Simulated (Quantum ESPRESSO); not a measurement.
# MoSe2: band edges against volume

How do the gap and the masses of MoSe2 follow its volume? The cell was relaxed beforehand at this level; its volume lies 0.3 % over that of the starting entry.

Method: DFT PBEsol, scalar-relativistic, plane waves, GBRV ultrasoft pseudopotentials, in Quantum ESPRESSO 7.5.

The database entry behind the starting cell has ideal inner coordinates that were not refined, so it need not match the best structure at ambient conditions.

## Step 1: The starting structure

Symmetry: P6_3/mmc, No. 194, hexagonal system. Conventional cell: a = 3.267 Å, b = 3.267 Å, c = 13.106 Å, α = 90.00°, β = 90.00°, γ = 120.00°. Nearest to Mo lie 6 Se at 2.52 Å. Se has 3 Mo at 2.52 Å nearest. Farther neighbours and most contacts between anions are not listed.

## Step 2: Ground state

The ground state of the cell from which the strained cells are made.

scf.in reads:

```
 &control
    calculation='scf',
    prefix='x',
    outdir='./tmp',
    pseudo_dir='./pseudo',
    tprnfor=.true.,
    tstress=.true.,
 /
 &system
    ibrav=0,
    nat=6,
    ntyp=2,
    ecutwfc=40.0,
    ecutrho=240.0,
    occupations='fixed',
    nbnd=28,
 /
 &electrons
    conv_thr=1.0d-12,
    mixing_beta=0.7,
    electron_maxstep=100,
 /
ATOMIC_SPECIES
 Mo     95.9500  Mo.upf
 Se     78.9710  Se.upf
CELL_PARAMETERS angstrom
     3.267337551    0.000000000    0.000000000
    -1.633668776    2.829597322    0.000000000
     0.000000000    0.000000000   13.106183519
ATOMIC_POSITIONS crystal
 Mo     0.333333333   0.666666667   0.250000000
 Mo     0.666666667   0.333333333   0.750000000
 Se     0.333333333   0.666666667   0.622993862
 Se     0.666666667   0.333333333   0.122993861
 Se     0.333333333   0.666666667   0.877006138
 Se     0.666666667   0.333333333   0.377006138
K_POINTS automatic
 9 9 2 0 0 0
```

Run with:

```sh
OMP_NUM_THREADS=1 mpirun -n 4 pw.x -nk 4 -in scf.in > scf.out
```

The log of the run:

```text
Program PWSCF v.7.5

     This program is part of the open-source Quantum ESPRESSO suite
     for quantum simulation of materials; please cite
         "P. Giannozzi et al., J. Phys.:Condens. Matter 21 395502 (2009);
         "P. Giannozzi et al., J. Phys.:Condens. Matter 29 465901 (2017);
         "P. Giannozzi et al., J. Chem. Phys. 152 154105 (2020);
     in publications or presentations arising from this work. More details at

     Message from routine setup:
[...]
Total force =     0.000041     Total SCF correction =     0.000001

     Computing stress (Cartesian axis) and pressure

          total   stress  (Ry/bohr**3)                   (kbar)     P=       -0.02
  -0.00000000  -0.00000000   0.00000000           -0.00       -0.00        0.00
  -0.00000000  -0.00000000   0.00000000           -0.00       -0.00        0.00
   0.00000000   0.00000000  -0.00000038            0.00        0.00       -0.06

     Writing all to output data dir ./tmp/x.save/ :
     XML data file, charge density, pseudopotentials, collected wavefunctions

   JOB DONE.
[key lines of the parts left out:]
!    total energy              =    -452.21229337 Ry
convergence has been achieved in  16 iterations
```

Elapsed: 29 s, on 4 MPI ranks of Arm Neoverse V1, shared host; peak memory 0.12 GiB.

Numbers from this step:

```
free energy                  : -6152.6617 eV
energy per atom              : -1025.4436 eV
volume per atom              : 20.19 Å³
pressure                     : -0.002 GPa
gap on the ground-state mesh : 0.9848 eV
```

At this level the gap is 0.98 eV on the k-mesh of the self-consistent run, which can miss the band edges.

## Step 3: Cell, V/V0 = 1

Only what the input leaves free is relaxed, among it some of the cell's degrees of freedom.

The unstrained member of the series.

relax.in, as its differences from scf.in of step 2:

```diff
@@ -1,3 +1,3 @@
  &control
-    calculation='scf',
+    calculation='vc-relax',
     prefix='x',
@@ -7,2 +7,5 @@
     tstress=.true.,
+    forc_conv_thr=1.5d-04,
+    etot_conv_thr=1.0d-06,
+    nstep=40,
  /
@@ -14,9 +17,16 @@
     ecutrho=240.0,
-    occupations='fixed',
-    nbnd=28,
+    occupations='smearing',
+    smearing='gaussian',
+    degauss=0.001,
  /
  &electrons
-    conv_thr=1.0d-12,
+    conv_thr=1.0d-10,
     mixing_beta=0.7,
     electron_maxstep=100,
+ /
+ &ions
+ /
+ &cell
+    press_conv_thr=0.1,
+    cell_dofree='shape',
  /
```

Run with:

```sh
OMP_NUM_THREADS=1 mpirun -n 4 pw.x -nk 4 -in relax.in > relax.out
```

The log of the run:

```text
[banner, memory and clock lines left out]
Program PWSCF v.7.5

     Message from routine setup:
     using ibrav=0 with symmetry is DISCOURAGED, use correct ibrav instead

     G-vector sticks info

     bravais-lattice index     =            0
     lattice parameter (alat)  =       6.1744  a.u.
     unit-cell volume          =     817.6953 (a.u.)^3
     number of atoms/cell      =            6
     number of atomic types    =            2
[...]
SCF correction compared to forces is large: reduce conv_thr to get better values

     Computing stress (Cartesian axis) and pressure

          total   stress  (Ry/bohr**3)                   (kbar)     P=       -0.02
   0.00000000   0.00000000   0.00000000            0.00        0.00        0.00
   0.00000000   0.00000000   0.00000000            0.00        0.00        0.00
   0.00000000   0.00000000  -0.00000036            0.00        0.00       -0.05

     XML data file, charge density, pseudopotentials, collected wavefunctions
[key lines of the parts left out:]
!    total energy              =    -452.21229341 Ry
the Fermi energy is    10.7380 ev
convergence has been achieved in  10 iterations
```

Run time: 47 s. Hardware: 4 MPI ranks; peak memory 0.14 GiB.

Little changed from the start: no atom moved by 0.005 Å and no cell edge by 0.1 %.

The pressure is 0.00 GPa.

## Step 4: Band edges, V/V0 = 1

The curvature is taken from levels at small steps around each extremum, in 13 directions and at two step lengths.

bands.in reads:

```
 &control
  verbosity = 'high'
    calculation='bands',
    prefix='x',
    outdir='./tmp',
    pseudo_dir='./pseudo',
 /
 &system
  nbnd = 38
    ibrav=0,
    nat=6,
    ntyp=2,
    ecutwfc=40.0,
    ecutrho=240.0,
    occupations='smearing',
    smearing='gaussian',
    degauss=0.001,
 /
 &electrons
  diago_full_acc = .true.
  diago_thr_init = 1.0d-9
    conv_thr=1.0d-10,
    mixing_beta=0.7,
    electron_maxstep=100,
 /
  ATOMIC_SPECIES
 Mo     95.9500  Mo.upf
 Se     78.9710  Se.upf
CELL_PARAMETERS angstrom
     3.267337551    0.000000000    0.000000000
    -1.633668776    2.829597322    0.000000000
     0.000000000    0.000000000   13.106183519
ATOMIC_POSITIONS crystal
 Mo     0.333333333   0.666666667   0.250000000
 Mo     0.666666667   0.333333333   0.750000000
 Se     0.333333333   0.666666667   0.622993862
 Se     0.666666667   0.333333333   0.122993861
 Se     0.333333333   0.666666667   0.877006138
 Se     0.666666667   0.333333333   0.377006138
K_POINTS crystal
 159
   0.183737531  0.183737531  0.000000000 1
   0.204538048  0.173337273  0.000000000 1
   0.183737531  0.201751307  0.000000000 1
   0.183737531  0.183737531  0.083436556 1
   0.198445718  0.189121101  0.000000000 1
   0.198445718  0.163645775  0.000000000 1
   0.198445718  0.176383438  0.058998554 1
   0.198445718  0.176383438 -0.058998554 1
      [... 151 more points cut here ...]
```

Run with:

```sh
OMP_NUM_THREADS=1 mpirun -n 4 pw.x -nk 4 -in bands.in > bands.out
```

The log of the run:

```text
[banner, memory and clock lines left out]
Program PWSCF v.7.5

     Atomic positions and unit cell read from directory:
     ./tmp/x.save/

     Message from routine setup:
     using ibrav=0 with symmetry is DISCOURAGED, use correct ibrav instead

     G-vector sticks info

     bravais-lattice index     =            0
     lattice parameter (alat)  =       6.1744  a.u.
     unit-cell volume          =     817.6953 (a.u.)^3
     number of atoms/cell      =            6
     number of atomic types    =            2
     number of electrons       =        52.00
[...]
k = 0.1837 0.3390 0.0000 (  3500 PWs)   bands (ev):

[...]
13.8451  14.6411  17.5846  18.0313  18.3549  19.0733

          k = 0.1837 0.3182 0.0208 (  3502 PWs)   bands (ev):

[...]
13.8597  14.5683  17.7856  18.0606  18.5233  19.1548

     [... levels at further points cut ...]
          k = 0.3574 0.5533-0.0240 (  3481 PWs)   bands (ev):

[...]
5.9618   6.1099   6.6120   6.6421   6.8452   6.9693   7.9479   8.0849
     9.9469  10.1280  11.6701  11.6996  12.1565  13.0831  13.1436  13.2125
    14.4493  14.6882  15.9887  16.9406  17.0454  17.8029

     XML data file, pseudopotentials, collected wavefunctions
```

It took 2.2 min on 4 MPI ranks; peak memory 0.09 GiB.

Principal masses from central differences at 0.008 and 0.03 1/Å; none where several bands meet, where no mass tensor could be fitted or where the gap at the point is too small for a parabola; 0.04 and 0.08 1/Å away from Γ, extrapolated to zero step, since the plane-wave count jumps with k. Band extrema:

```
      band     point      k1      k2  k3  valleys in the zone  degeneracy  E - E_VBM (eV)  direct gap there (eV)  m1 (m_e)  m2 (m_e)  m3 (m_e)  DOS mass of one valley (m_e)  conductivity mass (m_e)  non-parabolicity (1/eV)
conduction  Γ-K 0.55  0.1837  0.1837   0                    6           1          0.8744                  1.856     0.467     0.486     0.683                         0.537                     0.53                        -
   valence         Γ       0       0   0                    1           1               0                  2.639     0.958     0.958       1.2                          1.03                     1.03                        -
   valence         K  0.3333  0.3333   0                    2           1         -0.2279                    1.5     0.628     0.628       1.4                         0.821                    0.769                        -
```

The gap is 0.874 eV.

## Step 5: Cell, V/V0 = 0.98

The volume is imposed; shape and ions relax where symmetry leaves them free.

The cell differs from the one that the last finished run ended in (a 3.267 → 3.245 Å, b 3.267 → 3.245 Å, c 13.106 → 13.018 Å).

relax.in: that of step 3 with these lines changed.

```diff
@@ -36,5 +36,5 @@
 CELL_PARAMETERS angstrom
-     3.267337551    0.000000000    0.000000000
-    -1.633668776    2.829597322    0.000000000
-     0.000000000    0.000000000   13.106183519
+     3.245408451    0.000000000    0.000000000
+    -1.622704226    2.810606164    0.000000000
+     0.000000000    0.000000000   13.018219905
 ATOMIC_POSITIONS crystal
```

Run with:

```sh
OMP_NUM_THREADS=1 mpirun -n 4 pw.x -nk 4 -in relax.in > relax.out
```

The log of the run:

```text
[banner, memory and clock lines left out]
Program PWSCF v.7.5

     Message from routine setup:
     using ibrav=0 with symmetry is DISCOURAGED, use correct ibrav instead

     G-vector sticks info

     bravais-lattice index     =            0
     lattice parameter (alat)  =       6.1329  a.u.
     unit-cell volume          =     801.3414 (a.u.)^3
     number of atoms/cell      =            6
     number of atomic types    =            2
[...]
Total force =     0.000001     Total SCF correction =     0.000000
     SCF correction compared to forces is large: reduce conv_thr to get better values

     Computing stress (Cartesian axis) and pressure

          total   stress  (Ry/bohr**3)                   (kbar)     P=        6.00
[...]
0.00000000   0.00004060  -0.00000000            0.00        5.97       -0.00
  -0.00000000  -0.00000000   0.00004110           -0.00       -0.00        6.05

     XML data file, charge density, pseudopotentials, collected wavefunctions
[key lines of the parts left out:]
!    total energy              =    -452.21192498 Ry
the Fermi energy is    11.0777 ev
convergence has been achieved in  12 iterations
```

The job ended after 2.7 min (4 MPI ranks; peak memory 0.14 GiB; 11 min of CPU time).

Step by step:

```
step  energy less that of the first step (eV)  largest force (eV/Å)  volume (Å³)
   1                                   0.0000                0.3262       118.75
   2                                  -0.0071                0.1970       118.75
   3                                  -0.0113                0.0759       118.75
   4                                  -0.0135                0.0116       118.75
   5                                  -0.0150                0.0453       118.75
   6                                  -0.0161                0.0422       118.75
   7                                  -0.0165                0.0142       118.75
   8                                  -0.0165                0.0028       118.75
   9                                  -0.0165                0.0000       118.75
  10                                  -0.0166                0.0000       118.75
```

```
conventional cell, symmetrised  before   after  change
                         a (Å)   3.245   3.261  +0.5 %
                         b (Å)   3.245   3.261  +0.5 %
                         c (Å)  13.018  12.896  -0.9 %
              volume (Å³/atom)   19.79   19.79  +0.0 %
```

The atoms that moved most (Å, as changes of fractional coordinates times the final cell):

```
atom     dx     dy      dz  length
 Se3  0.000  0.000  -0.028   0.028
 Se5  0.000  0.000   0.028   0.028
 Se6  0.000  0.000   0.028   0.028
 Se4  0.000  0.000  -0.028   0.028
```

The pressure is 0.60 GPa.

The cell grew by 0.0 % in volume. From the first step to the last the energy fell by 0.017 eV, and the largest move was 0.028 Å (Se3 and 3 other atoms alike).

## Step 6: Band edges, V/V0 = 0.98

bands.in reads:

```
 &control
  verbosity = 'high'
    calculation='bands',
    prefix='x',
    outdir='./tmp',
    pseudo_dir='./pseudo',
 /
 &system
  nbnd = 38
    ibrav=0,
    nat=6,
    ntyp=2,
    ecutwfc=40.0,
    ecutrho=240.0,
    occupations='smearing',
    smearing='gaussian',
    degauss=0.001,
 /
 &electrons
  diago_full_acc = .true.
  diago_thr_init = 1.0d-9
    conv_thr=1.0d-10,
    mixing_beta=0.7,
    electron_maxstep=100,
 /
  ATOMIC_SPECIES
 Mo     95.9500  Mo.upf
 Se     78.9710  Se.upf
CELL_PARAMETERS angstrom
     3.260803861    0.000000000    0.000000000
    -1.630401931    2.823938980    0.000000000
     0.000000000    0.000000000   12.895582844
ATOMIC_POSITIONS crystal
 Mo     0.333333333   0.666666667   0.250000000
 Mo     0.666666667   0.333333333   0.750000000
 Se     0.333333333   0.666666667   0.620840015
 Se     0.666666667   0.333333333   0.120840014
 Se     0.333333333   0.666666667   0.879159985
 Se     0.666666667   0.333333333   0.379159985
K_POINTS crystal
 159
  -0.368698912  0.184349456  0.000000000 1
  -0.347939990  0.173969995  0.000000000 1
  -0.368698912  0.202327210  0.000000000 1
  -0.368698912  0.184349456  0.082095830 1
  -0.354020138  0.189722261  0.000000000 1
  -0.354020138  0.164297877  0.000000000 1
  -0.354020138  0.177010069  0.058050518 1
  -0.354020138  0.177010069 -0.058050518 1
      [... 151 more points cut here ...]
```

Run with:

```sh
OMP_NUM_THREADS=1 mpirun -n 4 pw.x -nk 4 -in bands.in > bands.out
```

The log of the run:

```text
[banner, memory and clock lines left out]
Program PWSCF v.7.5

     Atomic positions and unit cell read from directory:
     ./tmp/x.save/
     Atomic positions from file used, from input discarded

     Message from routine setup:
     using ibrav=0 with symmetry is DISCOURAGED, use correct ibrav instead

     G-vector sticks info

     bravais-lattice index     =            0
     lattice parameter (alat)  =       6.1329  a.u.
     unit-cell volume          =     801.3414 (a.u.)^3
     number of atoms/cell      =            6
     number of atomic types    =            2
[...]
k =-0.3670 0.0207-0.0000 (  3433 PWs)   bands (ev):

[...]
14.1435  14.9699  17.9986  18.4499  18.9302  19.3422

          k =-0.3670-0.0000 0.0207 (  3428 PWs)   bands (ev):

[...]
14.1583  14.9593  18.0542  18.4253  18.9774  19.4681

     [... levels at further points cut ...]
          k = 0.3556 0.5508-0.0239 (  3429 PWs)   bands (ev):

[...]
6.2321   6.4187   6.8912   6.9415   7.1293   7.2409   8.2809   8.4331
    10.2458  10.4595  12.0053  12.0397  12.3976  13.4446  13.4686  13.5368
    14.7806  15.0373  16.2830  17.3234  17.4278  18.2222

     XML data file, pseudopotentials, collected wavefunctions
```

It took 2.1 min on 4 MPI ranks; peak memory 0.11 GiB; 8.6 min of CPU time.

Principal masses from central differences at 0.008 and 0.03 1/Å; none where several bands meet, where no mass tensor could be fitted or where the gap at the point is too small for a parabola; 0.04 and 0.08 1/Å away from Γ, extrapolated to zero step, since the plane-wave count jumps with k. Band extrema:

```
      band     point       k1      k2  k3  valleys in the zone  degeneracy  E - E_VBM (eV)  direct gap there (eV)  m1 (m_e)  m2 (m_e)  m3 (m_e)  DOS mass of one valley (m_e)  conductivity mass (m_e)  non-parabolicity (1/eV)
conduction  Γ-K 0.55  -0.3687  0.1843   0                    6           1          0.7866                  1.814     0.453     0.461     0.657                         0.516                    0.509                        -
   valence         Γ        0       0   0                    1           1               0                   2.59     0.856     0.856      1.33                         0.992                    0.972                        -
   valence         K   0.3333  0.3333   0                    2           1          -0.268                  1.505      0.63      0.63      1.17                         0.774                    0.744                        -
```

The gap is 0.787 eV, -88 meV against the first member of the series.

## Step 7: Cell, V/V0 = 1.02

The cell differs from the one that the last finished run ended in (a 3.261 → 3.289 Å, b 3.261 → 3.289 Å, c 12.896 → 13.193 Å).

relax.in: that of step 5 with these lines changed.

```diff
@@ -36,5 +36,5 @@
 CELL_PARAMETERS angstrom
-     3.245408451    0.000000000    0.000000000
-    -1.622704226    2.810606164    0.000000000
-     0.000000000    0.000000000   13.018219905
+     3.288976179    0.000000000    0.000000000
+    -1.644488090    2.848336923    0.000000000
+     0.000000000    0.000000000   13.192981966
 ATOMIC_POSITIONS crystal
```

Run with:

```sh
OMP_NUM_THREADS=1 mpirun -n 4 pw.x -nk 4 -in relax.in > relax.out
```

The log of the run:

```text
[banner, memory and clock lines left out]
Program PWSCF v.7.5

     Message from routine setup:
     using ibrav=0 with symmetry is DISCOURAGED, use correct ibrav instead

     G-vector sticks info

     bravais-lattice index     =            0
     lattice parameter (alat)  =       6.2153  a.u.
     unit-cell volume          =     834.0492 (a.u.)^3
     number of atoms/cell      =            6
     number of atomic types    =            2
[...]
Total force =     0.000005     Total SCF correction =     0.000001
     SCF correction compared to forces is large: reduce conv_thr to get better values

     Computing stress (Cartesian axis) and pressure

          total   stress  (Ry/bohr**3)                   (kbar)     P=       -4.02
[...]
-0.00000000  -0.00002716  -0.00000000           -0.00       -4.00       -0.00
  -0.00000000  -0.00000000  -0.00002763           -0.00       -0.00       -4.06

     XML data file, charge density, pseudopotentials, collected wavefunctions
[key lines of the parts left out:]
!    total energy              =    -452.21210995 Ry
the Fermi energy is    10.4177 ev
convergence has been achieved in  12 iterations
```

The job ended after 3 min (4 MPI ranks; peak memory 0.14 GiB; 12 min of CPU time).

The steps of the relaxation:

```
step  energy less that of the first step (eV)  largest force (eV/Å)  volume (Å³)
   1                                   0.0000                0.3001       123.59
   2                                  -0.0061                0.1919       123.59
   3                                  -0.0108                0.0468       123.59
   4                                  -0.0124                0.0120       123.59
   5                                  -0.0136                0.0330       123.59
   6                                  -0.0149                0.0379       123.59
   7                                  -0.0159                0.0186       123.59
   8                                  -0.0159                0.0062       123.59
   9                                  -0.0159                0.0001       123.59
  10                                  -0.0159                0.0001       123.59
```

```
conventional cell, symmetrised  before   after  change
                         a (Å)   3.289   3.272  -0.5 %
                         b (Å)   3.289   3.272  -0.5 %
                         c (Å)  13.193  13.331  +1.0 %
              volume (Å³/atom)   20.60   20.60  +0.0 %
```

The atoms that moved most (Å, as changes of fractional coordinates times the final cell):

```
atom     dx     dy      dz  length
 Se4  0.000  0.000   0.029   0.029
 Se3  0.000  0.000   0.029   0.029
 Se6  0.000  0.000  -0.029   0.029
 Se5  0.000  0.000  -0.029   0.029
```

The pressure is -0.40 GPa.

The cell grew by 0.0 % in volume. First to last step the energy falls by 0.016 eV; the largest move, 0.029 Å, is that of Se4 and 3 other atoms alike.

(Part 1 of 4 ends here.)

[Launcher and loader lines and one remark on files are left out of these logs.]

[Logs are printed without paths, hosts, clocks, repeated set-up lines and the standing remarks that a program may print on its own settings, such as how far it seeks lower states.]

[Hosts, paths, dates, database ids (printed as entryN), source tags and the programs' standing remarks are cut or masked in the printed files.]
